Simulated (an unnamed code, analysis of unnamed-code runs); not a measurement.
## Ba2ZnF6 (I4/mmm):Ba_Zn (−1), core-level shifts

Aim: core-level binding energies of the atoms next to Ba_Zn in Ba2ZnF6 (I4/mmm), against far atoms. Model: a cell of 54 host atoms with 1 Zn taken out and 1 Ba put in, relaxed beforehand.

Method: plane-wave PAW DFT, PBEsol; single point of a charged defect supercell with a full core hole on one atom; PAW set soft_1, in the unnamed code.

## (1) The starting structure

The cell holds 54 atoms: 13 Ba, 5 Zn and 36 F. Cell: a = 8.216 Å, b = 12.323 Å, c = 8.441 Å, α = 104.1°, β = 104.1°, γ = 90.0°. It derives from Ba2ZnF6 (space group I4/mmm). Nearest the centre at fractional (0.247, 0.501, -0.002): Ba12 at 0.23 Å, F14 at 2.33 Å, F18 at 2.36 Å, F13 at 2.39 Å, F24 at 2.42 Å, F15 at 2.46 Å, F45 at 2.75 Å, F42 at 2.81 Å. The cell carries charge −1.

The cell's shortest repeat is 8.2 Å. The defect is built on the structure that the defect-free cell relaxes to from random displacements, which lies below the symmetric one at these k-points.

## (2) A core hole on one atom

The cell is charged (−1), so each hole is a run of its own, at one more unit of charge.

Contents of core.qm1_M1.F_a/input.yaml:

```yaml
crystal:
  lattice:
    - [0.0, -8.21559587, 0.0]
    - [12.32339381, 0.0, 0.0]
    - [-2.05389897, 2.05389897, 7.92570126]
  atoms:
    - { symbol: Ba, position: [0.42373662382, 0.25847714044, 0.69336907858] }
    - { symbol: Ba, position: [0.07852670756, 0.04805572171, 0.29062917507] }
    - { symbol: Zn, position: [0.25677149044, 0.15756305546, 0.00481623443] }
    - { symbol: F, position: [0.27930694451, 0.23767008701, 0.24130090416] }
    - { symbol: F, position: [0.23086795856, 0.08790443067, 0.76367335094] }
    - { symbol: F, position: [0.29212145958, 0.0088524657, 0.07687050146] }
    - { symbol: F, position: [0.12854233454, 0.23695597871, 0.51177340289] }
    - { symbol: F, position: [0.38201933921, 0.06929114858, 0.47069769482] }
    - { symbol: F, position: [0.00745793798, 0.12798206905, -0.0223928368] }
    - { symbol: Ba, position: [0.41718698688, 0.62034146386, 0.68339035869] }
    - { symbol: Ba, position: [0.07161959033, 0.38772011938, 0.33877822993] }
    - { symbol: Ba, position: [0.27618574963, 0.5005855492, 0.00088829672] }
    - { symbol: F, position: [0.29685797889, 0.5293869564, 0.29621236257] }
    - { symbol: F, position: [0.12618757546, 0.44770715522, 0.70914869289] }
    - { symbol: F, position: [0.21913516907, 0.29492517806, -0.0826089005] }
    - { symbol: F, position: [0.11417359559, 0.59367053446, 0.51585918528] }
    - { symbol: F, position: [0.38046009554, 0.41213903508, 0.53762320035] }
    - { symbol: F, position: [-0.02024916766, 0.45070856047, 0.02534972981] }
    - { symbol: Ba, position: [0.44905068787, 0.94801271939, 0.69516021977] }
    - { symbol: Ba, position: [0.07550263274, 0.71900348179, 0.31513302738] }
    - { symbol: Zn, position: [0.25804330877, 0.83761765403, -0.00479480176] }
    - { symbol: F, position: [0.30636422808, 0.8224406011, 0.22291575396] }
    - { symbol: F, position: [0.21856636179, 0.83417783948, 0.75928896739] }
    - { symbol: F, position: [0.19904372315, 0.67240186069, -0.09293254581] }
    - { symbol: F, position: [0.13248138084, 0.91662446974, 0.48465758193] }
    - { symbol: F, position: [0.38401133493, 0.75226802693, 0.49892242357] }
    - { symbol: F, position: [0.00628189348, 0.8674737074, -0.01085979692] }
    - { symbol: Ba, position: [0.91508480096, 0.28046528765, 0.69818558406] }
    - { symbol: Ba, position: [0.60065751655, 0.04411191952, 0.28709149681] }
    - { symbol: Zn, position: [0.7648228669, 0.18552833072, 0.00917772952] }
    - { symbol: F, position: [0.83642804055, 0.19578017576, 0.25678251442] }
    - { symbol: F, position: [0.67832662336, 0.1237899835, 0.75689435528] }
    - { symbol: F_a, position: [0.73288652268, -0.00190679544, -0.00289700279] }
    - { symbol: F, position: [0.61887262907, 0.23779750824, 0.49209122432] }
    - { symbol: F, position: [0.88764813021, 0.08193524585, 0.50769891882] }
    - { symbol: F, position: [0.5116109372, 0.17251764894, 0.0478086293] }
    - { symbol: Ba, position: [0.90366631204, 0.6098759494, 0.6944461461] }
    - { symbol: Ba, position: [0.55715488404, 0.37430788257, 0.31263205395] }
    - { symbol: Zn, position: [0.74531741313, 0.50693835441, 0.00870975134] }
    - { symbol: F, position: [0.80590954749, 0.55330626086, 0.25293237418] }
    - { symbol: F, position: [0.70136528563, 0.45908246105, 0.76526747629] }
    - { symbol: F, position: [0.55123962946, 0.39663416103, 0.00359815893] }
    - { symbol: F, position: [0.61484996334, 0.57990393087, 0.48790445397] }
    - { symbol: F, position: [0.84362643034, 0.40987312006, 0.49256369568] }
    - { symbol: F, position: [0.54075578851, 0.60859851912, -0.00195403339] }
    - { symbol: Ba, position: [0.94535927039, 0.95387121623, 0.70325366412] }
    - { symbol: Ba, position: [0.59613627619, 0.72523961985, 0.31446750295] }
    - { symbol: Zn, position: [0.76397706031, 0.83157737576, -0.00108462744] }
    - { symbol: F, position: [0.82528636207, 0.86814419796, 0.24411038618] }
    - { symbol: F, position: [0.68251736357, 0.77986323552, 0.75683412387] }
    - { symbol: F, position: [0.85361857433, 0.67039866019, 0.00826213249] }
    - { symbol: F, position: [0.64418082125, 0.91918272932, 0.49856964333] }
    - { symbol: F, position: [0.88456224767, 0.75504861597, 0.51936668608] }
    - { symbol: F, position: [0.51659882905, 0.83650168294, 0.0185528169] }
basis:
  ecutwfc: 420
  xc_grid: 2
hamiltonian:
  xc: pbesol
  pseudopotentials:
    kind: paw
    core_hole: { F_a: "1s" }
    paw: { folder: soft_1 }
    xc_functional: pbe
kpoints:
  mp_grid: { grid: [1, 1, 1] }
magnetization:
  spin_polarized: true
  initial_magnetization: 1
  spin_locking: { lock_magnetization: hard }
scf:
  occupations: { method: fermi_dirac, width: 0.01 }
  max_iter: 80
output: {}
```

The run is started by

```sh
$ dft run input.yaml --threads 4 --pin off --max-ram 7536MiB --backend cpu --events-out ev --progress --plain --runs-dir out
```

Numbers of over 12 decimals in the logs are rounded to 6 here.

Output:

```text
[... repeated set-up lines and file paths are left out, and long positions are rounded to six places ...]
Engine: dft, aarch64-unknown-linux-gnu
Pseudopotentials: kind: paw
Pseudopotential: Ba, paw, valence charge 10, recommended cutoff 420 eV (normal), soft_1/Ba.paw
Pseudopotential: Zn, paw, valence charge 12, recommended cutoff 420 eV (normal), soft_1/Zn.paw
Pseudopotential: F, paw, valence charge 7, recommended cutoff 420 eV (normal), soft_1/F.paw
Pseudopotential: F_a, paw, valence charge 8, recommended cutoff 420 eV (normal), soft_1/F.paw, 1s core hole on 1 atom (core spin parallel to the valence's): core energy change +882.709276 eV an atom, in the total energy; [...]
Several datasets of one element share the cell: F, F_a
Functional definition: PBEsol
  exchange = pbesol_x
  correlation = pbesol_c
Crystal: 54 atoms, lattice volume = 802.430 Å³
Basis set: ecut = 420 eV, 15695 PW (Γ), exchange–correlation on 120×180×120 points (8 copies of the dense FFT grid, shifted against one another)
Bands: 276, of which v1, the nominal top of the filled ones, is band 222 counted from 1 (221 counted from 0)
Symmetry: 1 space group operations
Space group: P1 (ITA 1), of the structure as read, at distance tolerance 9.3e-5 Å
Magnetic group: BNS 1.1 (UNI 1), of the structure as read, at distance tolerance 9.3e-5 Å
k-points: 1
Non-local potential: Ba, projectors of the file, l = 0: 3, l = 1: 2, l = 2: 2, l = 3: 2
Non-local potential: Zn, projectors of the file, l = 0: 2, l = 1: 2, l = 2: 3, l = 3: 1
Non-local potential: F, projectors of the file, l = 0: 2, l = 1: 2, l = 2: 1
Non-local potential: F_a, projectors of the file, l = 0: 2, l = 1: 2, l = 2: 1
PAW form: soft (Blöchl's): semilocal exchange-correlation on the pseudo side does not see the compensation charge
PAW frozen core: Ba, regenerated for the run's functional, and the local potential with it (the file was generated under x = pbe(κ = 0.804, μ = 0.219515), c = pbe(β = 0.066725))
PAW frozen core: Zn, regenerated for the run's functional, and the local potential with it (the file was generated under x = pbe(κ = 0.804, μ = 0.219515), c = pbe(β = 0.066725))
PAW frozen core: F, regenerated for the run's functional, and the local potential with it (the file was generated under x = pbe(κ = 0.804, μ = 0.219515), c = pbe(β = 0.066725))
PAW frozen core: F_a, regenerated for the run's functional, and the local potential with it (the file was generated under x = pbe(κ = 0.804, μ = 0.219515), c = pbe(β = 0.066725))
PAW one-centre angular grid: Ba, 194 points (default); XC on 64 Gauss nodes
PAW one-centre angular grid: Zn, 590 points (default); XC on 64 Gauss nodes
PAW one-centre angular grid: F, 110 points (default); XC on 64 Gauss nodes
PAW one-centre angular grid: F_a, 110 points (default); XC on its mesh's 2323 points in the sphere
Initial density: superposition of atomic densities (chi_scale 0.1, normalization cell, long waves kept (reshape's long-wave potential 0.52 eV rms))
Starting moments: Σ|m| = 1 μB on 54 of 54 sites
Initial wavefunctions: pseudopotential atomic-orbital guess
Functional: x = pbesol(κ = 0.804, μ = 0.123457), c = pbesol(β = 0.046)
SCF iter   1: F=—  HF=-120906.765104 eV  |F-HF|=—  |Δ(HF+E_count)|=         —  Δρ=9.35e-2 (↑9.15e-2 ↓9.35e-2)  dr2=2.46e2  dr2_m=1.66e-1  M=1.000 μB ∫|m|=1.265 μB  β_m=0.30  ethr=3.10e-3  ⟨swp⟩=9.0  Hψ=3135  notcnv=0  defer=79
preconditioner: auto → Resta (q_TF=auto, 2.471 Å⁻¹)  ε∞=5.1  [insulator: Δε(μ)=0.822 eV  Ē_g=13.299 eV  σ=0.010 eV  W_gap=1.00  n_scr=202 (ndim 8)  ℏωp=26.8 eV  f_vac=0.000  D(μ)=0.00/eV (n_scr^D=0)  ε∞_Penn≈5.1]
spin=Collinear: Resta preconditioning applied to the charge; magnetization (m = ρ↑ − ρ↓) channel mixes plain (no charge-response kernel on spin).
SCF iter   2: F=—  HF=-120852.718831 eV  |F-HF|=—  |Δ(HF+E_count)|=    5.40e1  Δρ=2.88e-2 (↑2.83e-2 ↓2.88e-2)  dr2=4.18e1  dr2_m=7.69e-2  M=1.000 μB ∫|m|=1.231 μB  β_m=0.37  ethr=3.10e-3  ⟨swp⟩=4.0  Hψ=1346  notcnv=0  defer=97
SCF iter   3: F=—  HF=-120842.367000 eV  |F-HF|=—  |Δ(HF+E_count)|=    1.04e1  Δρ=1.29e-2 (↑1.29e-2 ↓1.29e-2)  dr2=1.25e1  dr2_m=2.31e-2  M=1.000 μB ∫|m|=1.217 μB  β_m=0.67  ethr=3.10e-3  ⟨swp⟩=4.5  Hψ=1100  notcnv=0  defer=97
SCF iter   4: F=—  HF=-120837.548016 eV  |F-HF|=—  |Δ(HF+E_count)|=    4.82e0  Δρ=5.56e-3 (↑5.35e-3 ↓5.56e-3)  dr2=7.51e-1  dr2_m=1.68e-3  M=1.000 μB ∫|m|=1.199 μB  β_m=0.73  ethr=2.83e-3  ⟨swp⟩=11.0  Hψ=1798  notcnv=0  defer=95
SCF iter   5: F=—  HF=-120837.436342 eV  |F-HF|=—  |Δ(HF+E_count)|=   1.12e-1  Δρ=3.66e-3 (↑3.66e-3 ↓3.65e-3)  dr2=3.03e-1  dr2_m=2.14e-4  M=1.000 μB ∫|m|=1.199 μB  β_m=0.67  ethr=1.69e-4  ⟨swp⟩=6.5  Hψ=1141  notcnv=0  defer=96
SCF iter   6: F=—  HF=-120837.363543 eV  |F-HF|=—  |Δ(HF+E_count)|=   7.28e-2  Δρ=1.10e-3 (↑1.10e-3 ↓1.10e-3)  dr2=3.38e-2  dr2_m=4.84e-5  M=1.000 μB ∫|m|=1.196 μB  β_m=0.75  ethr=6.83e-5  ⟨swp⟩=6.0  Hψ=956  notcnv=0  defer=97
SCF iter   7: F=—  HF=-120837.363752 eV  |F-HF|=—  |Δ(HF+E_count)|=   2.09e-4  Δρ=5.64e-4 (↑5.41e-4 ↓5.64e-4)  dr2=6.56e-3  dr2_m=8.04e-6  M=1.000 μB ∫|m|=1.196 μB  β_m=0.71  ethr=7.63e-6  ⟨swp⟩=7.5  Hψ=965  notcnv=0  defer=95
SCF iter   8: F=—  HF=-120837.363292 eV  |F-HF|=—  |Δ(HF+E_count)|=   4.60e-4  Δρ=1.94e-4 (↑1.87e-4 ↓1.94e-4)  dr2=1.26e-3  dr2_m=1.86e-6  M=1.000 μB ∫|m|=1.196 μB  β_m=0.75  ethr=1.48e-6  ⟨swp⟩=6.0  Hψ=948  notcnv=0  defer=95
SCF iter   9: F=—  HF=-120837.363143 eV  |F-HF|=—  |Δ(HF+E_count)|=   1.49e-4  Δρ=8.83e-5 (↑8.83e-5 ↓8.74e-5)  dr2=1.90e-4  dr2_m=3.11e-7  M=1.000 μB ∫|m|=1.196 μB  β_m=0.70  ethr=2.84e-7  ⟨swp⟩=2.0  Hψ=914  notcnv=0  defer=95
SCF iter  10: F=—  HF=-120837.363159 eV  |F-HF|=—  |Δ(HF+E_count)|=   1.60e-5  Δρ=3.21e-5 (↑3.15e-5 ↓3.21e-5)  dr2=2.84e-5  dr2_m=1.59e-7  M=1.000 μB ∫|m|=1.196 μB  β_m=0.85  ethr=4.29e-8  ⟨swp⟩=2.0  Hψ=900  notcnv=0  defer=95
SCF iter  11: F=—  HF=-120837.364029 eV  |F-HF|=—  |Δ(HF+E_count)|=   8.70e-4  Δρ=2.48e-5 (↑2.48e-5 ↓2.47e-5)  dr2=1.21e-5  dr2_m=2.12e-8  M=1.000 μB ∫|m|=1.196 μB  β_m=0.80  ethr=6.41e-9  ⟨swp⟩=2.5  Hψ=996  notcnv=0  defer=95
SCF iter  12: F=—  HF=-120837.364027 eV  |F-HF|=—  |Δ(HF+E_count)|=   1.29e-6  Δρ=1.07e-5 (↑1.06e-5 ↓1.07e-5)  dr2=2.29e-6  dr2_m=4.27e-9  M=1.000 μB ∫|m|=1.196 μB  β_m=0.70  ethr=2.73e-9  ⟨swp⟩=2.0  Hψ=900  notcnv=0  defer=95
SCF iter  13: F=—  HF=-120837.364027 eV  |F-HF|=—  |Δ(HF+E_count)|=   5.68e-7  Δρ=3.32e-6 (↑3.28e-6 ↓3.32e-6)  dr2=2.55e-7  dr2_m=3.72e-10  M=1.000 μB ∫|m|=1.196 μB  β_m=0.72  ethr=5.17e-10  ⟨swp⟩=2.0  Hψ=900  notcnv=0  defer=95
SCF iter  14: F=-120837.364027 eV  HF=-120837.364027 eV  |F-HF|=2.45e-8  |Δ(HF+E_count)|=   4.45e-8  Δρ=1.34e-6 (↑1.34e-6 ↓1.30e-6)  dr2=5.78e-8  dr2_m=1.12e-10  M=1.000 μB ∫|m|=1.196 μB  ethr=2.26e-11  ⟨swp⟩=3.0  Hψ=1348  notcnv=0
SCF 1 converged in 14 iterations: F = -120837.364027 eV  dr2 = 5.78e-8
  greatest PAW one-centre occupation: 0.996 electrons in one spin orbital (limit 2), on the Zn atom at site 2 (counted from 0), in its partial waves of l = 2
SCF converged after 14 iterations
Stability checked in part: among states of this total moment the steps that led to this state did not find it unstable. No probe was made; neither looks for a lower state of another moment (fixed_total_moment; see scf.lower_state_search)
Magnetization: 1.0000 μB (222.0000 up, 221.0000 down)
Absolute magnetization: 1.2142 μB (∫|ρ↑−ρ↓|, with the PAW one-centre terms)
Spin contamination: 0.0058 ħ² per cell (⟨S²⟩ above its minimum at these occupations)
Per-site moments (μB) at R_I (Å): [(0.00219883, 1.034933), (0.000886375, 1.046805), (0.00690797, 0.809893), [... 51 left out ...]
Free energy (F): -120837.364027 eV
Harris-Foulkes:  -120837.364027 eV  (|F-HF|=2.45e-8)
Internal energy: -120837.364027 eV  (E = F + TS)
E sigma→0 (E₀):  -120837.364027 eV
Fermi energy:    9.631346 (↑ 10.015516, ↓ 8.038570) eV
--- Per-component energies (eV) ---
  E_band       = -845.440632
  E_kinetic    = 9967.912250
  E_local      = -35446.347231  (includes V_loc(G=0)·N_el)
  E_nonlocal   = 8545.692578
  E_hartree    = 13440.532295
  E_xc         = -5699.055519
  E_vxc        = -5480.243671  (∫ρ·V_xc dr)
  E_paw        = -82831.898829  (= ΣΔE_a)
  E_vpaw       = -5313.531657  (= ΣTr[D̂ρ^β])
  E_aug_tail   = 0.024101  (compensation charges beyond the density's cutoff)
  E_ewald      = -29704.373909
  E_core_change = 890.150236  (= ΣΔE_core)
  E_smearing   = -0.000000  (= −TS)
  E_closure    = -0.000000  (closes the sum)
  Σ components = -120837.364027   (vs F -120837.364027, Δ=0.00e0)
```

Elapsed: 18 s, on 4 threads of Arm Neoverse V2, shared host; peak memory 1.5 GiB; 68 s of CPU time.

Reading the cycles: dr2 is the Hartree energy of the density residual (eV), the measure of convergence; HF is the Harris–Foulkes estimate of the energy, which meets the free energy F at convergence.

## (3) The other atoms

The same input with the label on another atom. Differences of total energies between atoms of one element are shifts of the binding energy; the hole's own image term cancels, but its interaction with the images of the charged defect depends on where it sits, and is left in.

```
atom  shell  distance (Å)  shift from the farthest atom (eV)  time
Ba12     3d          0.23                              -0.31  33 s
Ba29     3d          6.91                              +0.00  41 s
 F14     1s          2.33                              -0.36  18 s
 F13     1s          2.39                              -0.07  17 s
 F15     1s          2.46                              +0.46  17 s
 F45     1s          2.75                              +0.33  17 s
 F33     1s          7.31                              +0.00  18 s
```

## (4) Outcome

| Item | Value |
| --- | --- |
| shift of F 1s on F15, 2.5 Å from the centre | +0.46 eV |
| shift of F 1s on F14, 2.3 Å from the centre | -0.36 eV |
| shift of F 1s on F45, 2.8 Å from the centre | +0.33 eV |
| shift of Ba 3d on Ba12, 0.2 Å from the centre | -0.31 eV |

The largest shift is +0.46 eV, on F15: the images of the charged defect can move it by tenths of an eV, so its size isn't settled. Total-energy differences hold the final-state screening. The far atom is only some ångströms off, so it stands for the bulk roughly; holes see their images. What this leaves open: sampling at the zone centre alone can move energies of charged and open-shell states by tenths of an eV or more in cells of this size; the images are only 8.2 Å apart; PBEsol makes the gap too small and tends to spread out bound carriers; spin–orbit coupling, which can matter with heavy atoms, is left out.

[Logs are printed without paths, hosts, clocks, repeated set-up lines and the standing remarks that a program may print on its own settings, such as how far it seeks lower states.]

[Hosts, paths, dates, database ids (printed as entryN), source tags and the programs' standing remarks are cut or masked in the printed files.]

[For some hosts the program warned that the k-mesh of the response run may be too coarse for force constants and the static dielectric constant; such warnings are not shown here.]
